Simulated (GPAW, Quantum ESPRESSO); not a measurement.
# AlWO4 (Cmmm): the O K absorption edge, part 3 of 5

Do two independent programs agree on the O K edge of AlWO4 (Cmmm)? The same cell and functional are run with XSpectra and with GPAW.

Quantum ESPRESSO 7.5 and GPAW 26.7.0; core-hole supercells, plane-wave PAW LDA.

So far. Step 2 (The field without a hole (Quantum ESPRESSO)): The mesh shows no gap, so the system is treated as a metal and the core electron is put at the Fermi level (neutral cell). Step 3 (Spectrum without a core hole, O atom 3 (Quantum …): Main maxima below 24 eV (height): 0.8 eV (1.16), 5.0 eV (1.57), 9.9 eV (1.46), 12.2 eV (2.74), 19.4 eV (0.63) and 22.7 eV (0.60).

## (8) Spectrum with XCH, O atom 3 (Quantum ESPRESSO)

Level of this step: X-ray absorption near-edge structure, plane-wave PAW LDA, one-electron final states by a Lanczos continued fraction (Quantum ESPRESSO).

The Lanczos recursion gives the spectrum without computing empty bands; each polarisation needs a run of its own on the full k mesh. xe0 is set between filled and empty states, and states below it are cut, here at the Fermi level, which holds the excited electron. The file of filecore holds the core orbital, taken from the hole-free data set.

xspectra.in

```
&input_xspectra
   calculation='xanes_dipole', edge='K'
   prefix='x', outdir='tmp', xiabs=3, xe0=12.1722
   xonly_plot=.false., x_save_file='xanes.sav'
   xniter=3000, xcheck_conv=20, xerror=0.005
   xcoordcrys=.false., xepsilon(1)=1, xepsilon(2)=0, xepsilon(3)=0
/
&plot
   xnepoint=413, xemin=-10, xemax=45, terminator=.true., cut_occ_states=.true.
   xgamma=0.4
/
&pseudos
   filecore='../O.wfc'
/
&cut_occ
   cut_desmooth=0.1, cut_stepl=0.05, cut_stepu=0.05, cut_ierror=1e-5
/
7 7 7 0 0 0
```

xspectra_1.in, as its differences from xspectra.in of step 8:

```diff
@@ -5,3 +5,3 @@
    xniter=3000, xcheck_conv=20, xerror=0.005
-   xcoordcrys=.false., xepsilon(1)=1, xepsilon(2)=0, xepsilon(3)=0
+   xcoordcrys=.false., xepsilon(1)=0, xepsilon(2)=1, xepsilon(3)=0
 /
```

xspectra_2.in, as its differences from xspectra_1.in of step 8:

```diff
@@ -5,3 +5,3 @@
    xniter=3000, xcheck_conv=20, xerror=0.005
-   xcoordcrys=.false., xepsilon(1)=0, xepsilon(2)=1, xepsilon(3)=0
+   xcoordcrys=.false., xepsilon(1)=0, xepsilon(2)=0, xepsilon(3)=1
 /
```

Run with:

```
> OMP_NUM_THREADS=1 mpirun --oversubscribe --bind-to none -np 4 xspectra.x -nk 4 -in xspectra.in > xspectra.out
```

Numbers of over 12 decimals in the logs are rounded to 6 here.

The log of the run:

```text
     [... banner and references ...]
Reading input_file

     calculation: xanes_dipole

     xepsilon  [cartesian coordinates]:   1.000000   0.000000   0.000000

     xonly_plot: FALSE
        => complete calculation: Lanczos + spectrum plot

     filecore (core-wavefunction file): ../O.wfc

     main plot parameters:
        cut_occ_states: TRUE
        gamma_mode:  constant
        -> using xgamma [eV]:  0.40
        xemin [eV]: -10.00
        xemax [eV]:  45.00
        xnepoint:  413
        xe0 [eV]:  12.172200 (energy zero read in input file)

     WARNING: variable ef_r is obsolete

                      Reading SCF save directory: x.save

     tmp/x.save/

     Exchange-correlation= PZ
                           (   1   1   0   0   0   0   0)

     G-vector sticks info

                           Getting the Fermi energy

     From SCF save directory:
        ehomo [eV]:   12.5334 (highest occupied level)
        elumo [eV]:   12.5532 (lowest occupied level)
        ef    [eV]:   12.5334

     -> ef (in eV) will be written in x_save_file

                           Energy zero of the spectrum

     -> ef will NOT be used as energy zero of the spectrum
       (because xe0 read in input file)

     G-vector sticks info

     bravais-lattice index     =            0
     lattice parameter (alat)  =      10.1867  a.u.
     unit-cell volume          =     802.6002 (a.u.)^3
     number of atoms/cell      =           12
     number of atomic types    =            4
     number of electrons       =        83.00
     number of Kohn-Sham states=           51
     kinetic-energy cutoff     =      50.0000  Ry
     charge density cutoff     =     410.0000  Ry
     Exchange-correlation= PZ
                           (   1   1   0   0   0   0   0)

     celldm(1)=  10.186722  celldm(2)=   0.000000  celldm(3)=   0.000000
     celldm(4)=   0.000000  celldm(5)=   0.000000  celldm(6)=   0.000000

     crystal axes: (cart. coord. in units of alat)
               a(1) = (   0.588384  -0.616209   0.523536 )
               a(2) = (   0.588384   0.616209   0.523536 )
               a(3) = (  -0.588384   0.616209   0.523536 )

     reciprocal axes: (cart. coord. in units 2 pi/alat)
               b(1) = ( -0.000000 -0.811413  0.955044 )
               b(2) = (  0.849784  0.811413  0.000000 )
               b(3) = ( -0.849784  0.000000  0.955044 )

     ../pp/W.lda-spn-kjpaw.UPF
     Pseudo is Projector augmented-wave + core cor, Zval = 14.0
     Shape of augmentation charge: PSQ
     Using radial grid of 1273 points,  6 beta functions with:
                l(1) =   0
                l(2) =   0
                l(3) =   1
                l(4) =   1
                l(5) =   2
[...]
Q(r) pseudized with 0 coefficients

     PseudoPot. #2 for Al:     Pseudo is Projector augmented-wave + core cor, Zval =  3.0

     ../pp/O.lda-n-kjpaw-1sch.UPF
     Pseudo is Projector augmented-wave + core cor, Zval =  7.0
     Shape of augmentation charge: PSQ
     Using radial grid of 1095 points,  4 beta functions with:
[...]
Q(r) pseudized with 0 coefficients

     ../pp/O.lda-n-kjpaw.UPF
     Pseudo is Projector augmented-wave + core cor, Zval =  6.0
     Shape of augmentation charge: PSQ
     Using radial grid of 1095 points,  4 beta functions with:
[...]
l(2) =   0
                l(3) =   1
                l(4) =   1
     Q(r) pseudized with 0 coefficients

     atomic species   valence    mass     pseudopotential
     W                14.00     1.00000     W ( 1.00)
     Al                3.00     1.00000     Al( 1.00)
     O0                7.00     1.00000     O ( 1.00)
     O                 6.00     1.00000     O ( 1.00)

      4 Sym. Ops. (no inversion) found

   Cartesian axes

     site n.     atom                  positions (alat units)
         1        W      tau(   1) = (   0.0000000   0.0000000   0.2617680  )
         2        W      tau(   2) = (   0.0000000  -0.0000000   0.7853041  )
[...]
9        O      tau(   9) = (   0.2333490   0.6162091   0.7853041  )
        10        O      tau(  10) = (   0.8217335   0.0000000   0.7853041  )
        11        O      tau(  11) = (  -0.2333490   0.6162091   0.7853041  )
        12        O      tau(  12) = (   0.3550355   0.0000000   0.7853041  )

     number of k points=   343  Marzari-Vanderbilt smearing, width (Ry)=  0.0150

     Number of k-points >= 100: set verbosity='high' to print them.

     Dense  grid:   112429 G-vectors     FFT dimensions: (  72,  72,  72)

     Smooth grid:    38219 G-vectors     FFT dimensions: (  45,  45,  45)

     The potential is recalculated from file :
     tmp/x.save/charge-density

     Starting wfcs are   66 atomic wfcs
     Checking if some PAW data can be deallocated...

               Reading core wavefunction file for the absorbing atom

     ../O.wfc successfully read

                              Attributing the PAW radii
                     for the absorbing atom [units: Bohr radius]

        PAW proj 1: r_paw(l= 0)= 1.95  (1.5*r_cut)
        PAW proj 2: r_paw(l= 0)= 1.95  (1.5*r_cut)
        PAW proj 3: r_paw(l= 1)= 2.03  (1.5*r_cut)
        PAW proj 4: r_paw(l= 1)= 2.03  (1.5*r_cut)

        NB: The calculation will not necessary use all these r_paw values.
            - For a edge in the electric-dipole approximation,
              only the r_paw(l=1) values are used.
            - For a K edge in the electric-quadrupole approximation,
              only the r_paw(l=2) values are used.

            - For a L2 or L3 edge in the electric-quadrupole approximation,

              all projectors (s, p and d) are used.

                          Starting XANES calculation
                     in the electric dipole approximation

     Method of calculation based on the Lanczos recursion algorithm
        - STEP 1: Construction of a kpoint-dependent Lanczos basis,
          in which the Hamiltonian is tridiagonal (each 'iter'
          corresponds to the calculation of one more Lanczos vector)
        - STEP 2: Calculation of the cross-section as a continued fraction
          averaged over the k-points.

     ... Begin STEP 1 ...

        Radial transition matrix element(s) used in the calculation of the
        initial vector of the Lanczos basis (|tilde{phi}_abs> normalized)
        | For PAW proj. (l=1) #1: radial matrix element =   0.161351071
        | For PAW proj. (l=1) #2: radial matrix element =   0.207521030

NB: the    86 k-point are not all listed below because npool=  4
        |-------------------------------------------------------------
        ! k-point #     1:  ( 0.0000,  0.0000,  0.0000),  0.0058,   1
        |-------------------------------------------------------------
 okvan= T
        |   Norm of the initial Lanczos vector: 0.11106942E+00
        |   Estimated error at iter     20:   1.00548102
        |   Estimated error at iter     40:   0.73536736
        |   Estimated error at iter     60:   0.19929774
        |   Estimated error at iter     80:   0.26989449
        |   Estimated error at iter    100:   0.09461059
[...]
!   => CONVERGED at iter    220 with error=  0.00379733
        |-------------------------------------------------------------
        ! k-point #     2:  (-0.1214,  0.0000,  0.1364),  0.0058,   1
        |-------------------------------------------------------------
 okvan= T
        |   Norm of the initial Lanczos vector: 0.11108450E+00
[...]
!   => CONVERGED at iter    420 with error=  0.00208785
        |-------------------------------------------------------------
     [... 83 further k-points ...]
        ! k-point #    86:  ( 0.4856,  0.4637,  0.2729),  0.0058,   1
        |-------------------------------------------------------------
 okvan= T
        |   Norm of the initial Lanczos vector: 0.11106478E+00
[...]
|   Estimated error at iter    380:   0.01127473
        |   Estimated error at iter    400:   0.00894493
        |   Estimated error at iter    420:   0.00951262
        !   => CONVERGED at iter    440 with error=  0.00405441

     Results of STEP 1 successfully written in x_save_file
     x_save_file name:
     ->  xanes.sav
     x_save_file version:  2

     ... End STEP 1 ...

     ... Begin STEP 2 ...

     The spectrum is calculated using the following parameters:
        xe0 [eV]:   12.1722
        the occupied states are elimintate from the spectrum
        xemin [eV]: -10.00
        xemax [eV]:  45.00
        xnepoint:  413
        constant broadening parameter [eV]:    0.400
        Core level energy [eV]:  -543.1
         (from electron binding energy of neutral atoms in X-ray data booklet)

     Cross-section successfully written in xanes.dat

     ... End STEP 2 ...

                                END JOB XSpectra
```

Wall time 9 min (4 MPI ranks of Arm Neoverse V1, shared host); peak memory 0.19 GiB; 36 min of CPU time.

The O K spectrum, O atom 3, excited-electron core hole (neutral cell) (energy from the energy zero of the input (xe0, at the border of filled and empty states); intensity scaled to a mean of 1 over the first 20 eV; the points at xe0, where the cut of filled states can leave a spike, are interpolated; polarised curves are means over the symmetry-equivalent atoms):

| E (eV) | isotropic | ε ∥ x | ε ∥ y | ε ∥ z |
| --- | --- | --- | --- | --- |
| -2.00 | 0.06 | 0.08 | 0.05 | 0.05 |
| -1.25 | 0.10 | 0.14 | 0.07 | 0.08 |
| -0.50 | 0.24 | 0.44 | 0.13 | 0.15 |
| 0.25 | 0.77 | 1.43 | 0.39 | 0.49 |
| 1.00 | 0.63 | 0.93 | 0.40 | 0.55 |
| 1.75 | 0.53 | 0.60 | 0.34 | 0.63 |
| 2.50 | 0.48 | 0.21 | 0.33 | 0.89 |
| 3.25 | 0.52 | 0.14 | 0.65 | 0.78 |
| 4.00 | 1.69 | 0.19 | 2.16 | 2.73 |
| 4.75 | 1.32 | 0.18 | 1.54 | 2.24 |
| 5.50 | 1.00 | 0.25 | 1.55 | 1.20 |
| 6.25 | 1.06 | 0.50 | 1.66 | 1.04 |
| 7.00 | 1.26 | 1.20 | 1.83 | 0.74 |
| 7.75 | 1.36 | 1.43 | 1.87 | 0.77 |
| 8.50 | 1.80 | 1.29 | 3.04 | 1.08 |
| 9.25 | 1.99 | 1.33 | 2.77 | 1.88 |
| 10.00 | 1.60 | 1.53 | 1.47 | 1.79 |
| 10.75 | 2.10 | 2.12 | 2.12 | 2.07 |
| 11.50 | 2.06 | 1.73 | 2.41 | 2.04 |
| 12.25 | 1.11 | 0.85 | 1.48 | 1.00 |
| 13.00 | 0.74 | 0.50 | 0.82 | 0.89 |
| 13.75 | 0.71 | 0.48 | 0.45 | 1.20 |
| 14.50 | 0.60 | 0.68 | 0.29 | 0.83 |
| 15.25 | 0.52 | 0.74 | 0.27 | 0.56 |
| 16.00 | 0.41 | 0.44 | 0.33 | 0.47 |
| 16.75 | 0.41 | 0.38 | 0.34 | 0.53 |
| 17.50 | 0.42 | 0.44 | 0.41 | 0.40 |
| 18.25 | 0.58 | 0.70 | 0.66 | 0.39 |
| 19.00 | 0.60 | 0.78 | 0.63 | 0.39 |
| 19.75 | 0.58 | 0.82 | 0.49 | 0.43 |
| 20.50 | 0.57 | 0.86 | 0.40 | 0.45 |
| 21.25 | 0.54 | 0.94 | 0.30 | 0.38 |
| 22.00 | 0.57 | 1.01 | 0.35 | 0.36 |
| 22.75 | 0.50 | 0.69 | 0.48 | 0.33 |
| 23.50 | 0.43 | 0.46 | 0.50 | 0.34 |
| 24.25 | 0.45 | 0.41 | 0.61 | 0.32 |
| 25.00 | 0.47 | 0.34 | 0.76 | 0.31 |
| 25.75 | 0.53 | 0.33 | 0.90 | 0.35 |
| 26.50 | 0.60 | 0.41 | 1.06 | 0.34 |
| 27.25 | 0.51 | 0.44 | 0.77 | 0.33 |
| 28.00 | 0.48 | 0.50 | 0.59 | 0.36 |
| 28.75 | 0.65 | 0.71 | 0.71 | 0.52 |
| 29.50 | 0.81 | 0.80 | 0.89 | 0.74 |
| 30.25 | 1.01 | 0.81 | 1.23 | 1.00 |
| 31.00 | 1.22 | 0.86 | 1.44 | 1.35 |
| 31.75 | 1.29 | 0.91 | 1.23 | 1.71 |

Main maxima below 24 eV (height): 0.4 eV (0.80), 4.3 eV (2.07), 9.0 eV (2.10), 11.1 eV (2.37) and 18.6 eV (0.61). 

The total-energy difference is 534.59 eV. One term is added: -8.83 eV, since the hole is spin-paired here and a spin-polarised one costs that much less in the free atom (computed apart). The photon energy is then 525.76 eV. The functional leaves an error in such absolute values: in the free atom LDA prices this hole 4.1 eV below PBE (computed apart), and PBE is itself good to a few eV.

## (9) Another broadening

The final state's lifetime shortens with energy, so measured features broaden above the edge; the saved Lanczos coefficients are redrawn with a width that grows.

xspectra_plot.in

```
&input_xspectra
   calculation='xanes_dipole', edge='K'
   prefix='x', outdir='tmp', xiabs=3, xe0=12.1722
   xonly_plot=.true., x_save_file='xanes.sav'
   xniter=3000, xcheck_conv=20, xerror=0.005
   xcoordcrys=.false., xepsilon(1)=1, xepsilon(2)=0, xepsilon(3)=0
/
&plot
   xnepoint=413, xemin=-10, xemax=45, terminator=.true., cut_occ_states=.true.
   gamma_mode='variable', gamma_energy(1)=4, gamma_energy(2)=25, gamma_value(1)=0.3, gamma_value(2)=2.5
/
&pseudos
   filecore='../O.wfc'
/
&cut_occ
   cut_desmooth=0.1, cut_stepl=0.05, cut_stepu=0.05, cut_ierror=1e-5
/
7 7 7 0 0 0
```

Run with:

```
> OMP_NUM_THREADS=1 xspectra.x -in xspectra_plot.in > xspectra_plot.out
```

The log of the run:

```text
     [... banner and references ...]
Reading input_file
     -------------------------------------------------------------------------

     calculation: xanes_dipole

     xonly_plot: TRUE
        => only the spectrum plot

     main plot parameters:
        cut_occ_states: TRUE
        gamma_mode:  variable
        -> first, constant up to point ( 4.00, 0.30) [eV]
        -> then, linear up to point (25.00, 2.50) [eV]
        -> finally, constant up to xemax
        xemin [eV]: -10.00
        xemax [eV]:  45.00
        xnepoint:  413
[...]
xemin [eV]: -10.00
        xemax [eV]:  45.00
        xnepoint:  413
        energy-dependent broadening parameter:
         -> first, constant up to point ( 4.00, 0.30) [eV]
         -> then, linear up to point (25.00, 2.50) [eV]
         -> finally, constant up to xemax
        Core level energy [eV]:  -543.1
         (from electron binding energy of neutral atoms in X-ray data booklet)

     Cross-section successfully written in xanes.dat

     -------------------------------------------------------------------------
                                END JOB XSpectra
     -------------------------------------------------------------------------
[key lines of the parts left out:]
Fermi level [eV]:  12.5334
```

It took 13 s on 1 MPI rank; peak memory 0.06 GiB.

With a Lorentzian half width 0.3 eV up to 4 eV, rising linearly to 2.5 eV at 25 eV, the maxima are 0.3 eV (0.91), 1.3 eV (0.70), 2.1 eV (0.53), 4.3 eV (2.35), 9.0 eV (1.76) and 10.8 eV (1.74).

## (10) The field without a hole (GPAW)

The second program starts from its own ground state, on the same cell and functional.

scf.py

```python
import numpy as np
from ase import Atoms
from ase.parallel import parprint, paropen
from gpaw import GPAW, PW, FermiDirac, Mixer, MixerDif, setup_paths
from gpaw.test import gen
setup_paths.insert(0, '.')
gen('O', name='nch1s', xcname='LDA', corehole=(1, 0, 0), write_xml=True)
from gpaw.mpi import world
world.barrier()

atoms = Atoms('WAlO4',
    cell=[[3.17173431, -3.32172528, 0],
     [3.17173431, 3.32172528, 0],
     [0, 0, 2.82216346]],
    scaled_positions=[[0, 0, 0.5],
     [0.5, 0.5, 0],
     [0.21529261, 0.78470739, 0],
     [0.78470739, 0.21529261, 0],
     [0.69829635, 0.69829635, 0.5],
     [0.30170365, 0.30170365, 0.5]],
    pbc=True)
atoms.calc = calc = GPAW(legacy_gpaw=True, mode=PW(500, force_complex_dtype=True), xc='LDA', setups={2: 'nch1s'},
    kpts={'size': (6, 6, 9), 'gamma': True}, occupations=FermiDirac(0.05),
    charge=0, mixer=Mixer(0.1, 5, 50), maxiter=150,
    convergence={'density': 0.0001, 'eigenstates': 1e-6}, txt='scf.txt')
energy = atoms.get_potential_energy() + calc.get_reference_energy()
ef = calc.get_fermi_level()
out = dict(energy=energy, fermi=ef, forces=atoms.get_forces().tolist())
parprint(f'all-electron energy {energy:.4f} eV, Fermi level {ef:.4f} eV')
ev = np.array([[calc.get_eigenvalues(k, s) for k in range(len(calc.get_ibz_k_points()))] for s in range(calc.get_number_of_spins())])
out['homo'], out['lumo'], out['counts'] = ev[ev < ef].max(), ev[ev > ef].min(), sorted(set((ev < ef).sum((0, 2)).tolist()))
out['filled'] = (ev[:, 0] < ef).sum(1).tolist()
import json
with paropen('out.json', 'w') as f:
    json.dump(out, f)
```

Run with:

```
> OMP_NUM_THREADS=1 mpirun -n 4 gpaw python scf.py
```

The log of the run:

```text
Input parameters:
  convergence: {density: 0.0001,
                eigenstates: 1e-06}
  kpts: {gamma: True,
         size: (6, 6, 9)}
  maxiter: 150
  mixer: {backend: pulay,
          beta: 0.1,
          method: separate,
          nmaxold: 5,
          weight: 50}
  mode: {ecut: 500.0,
         force_complex_dtype: True,
         name: pw}
  occupations: {fixmagmom: False,
                name: fermi-dirac,
[...]
2s(2) :    -0.872866     1.079797
*s    :     0.127134
2p(4) :    -0.337925     0.876472
*p    :     0.662075
*d    :     0.000000
--------------------------------

Diagonalizing with gridspacing h=0.050

state   all-electron     PAW
-------------------------------
2s:      -0.872866    -0.873954
2p:      -0.337925    -0.341740
*d:                    0.050276
*f:                    0.077289
-------------------------------
all-electron energy -453260.6765 eV, Fermi level 8.6013 eV
[key lines of the parts left out:]
Converged after 14 iterations.
Dipole moment: (-0.000000, 0.000000, -0.000000) |e|*Ang
Free energy:    -54.526285
Fermi level: 8.60134
```

The mesh shows no gap, so the system is treated as a metal and the core electron is put at the Fermi level (neutral cell).

[end of part 3 of 5]

[Banner, clock and machine lines of the logs are left out without a mark of their own.]

[Logs are printed without paths, hosts, clocks, repeated set-up lines and the standing remarks that a program may print on its own settings, such as how far it seeks lower states.]

[Hosts, paths, dates, database ids (printed as entryN), source tags and the programs' standing remarks are cut or masked in the printed files.]

[Lists of maxima count a maximum above −3 eV only where it reaches 4 % of the highest in the window and stands out from its surroundings by 2 % of it (1.5 % where it reaches 55 %); shoulders and weaker maxima are passed over, and of the rest the first, up to two pre-edge ones and the few strongest are named.]
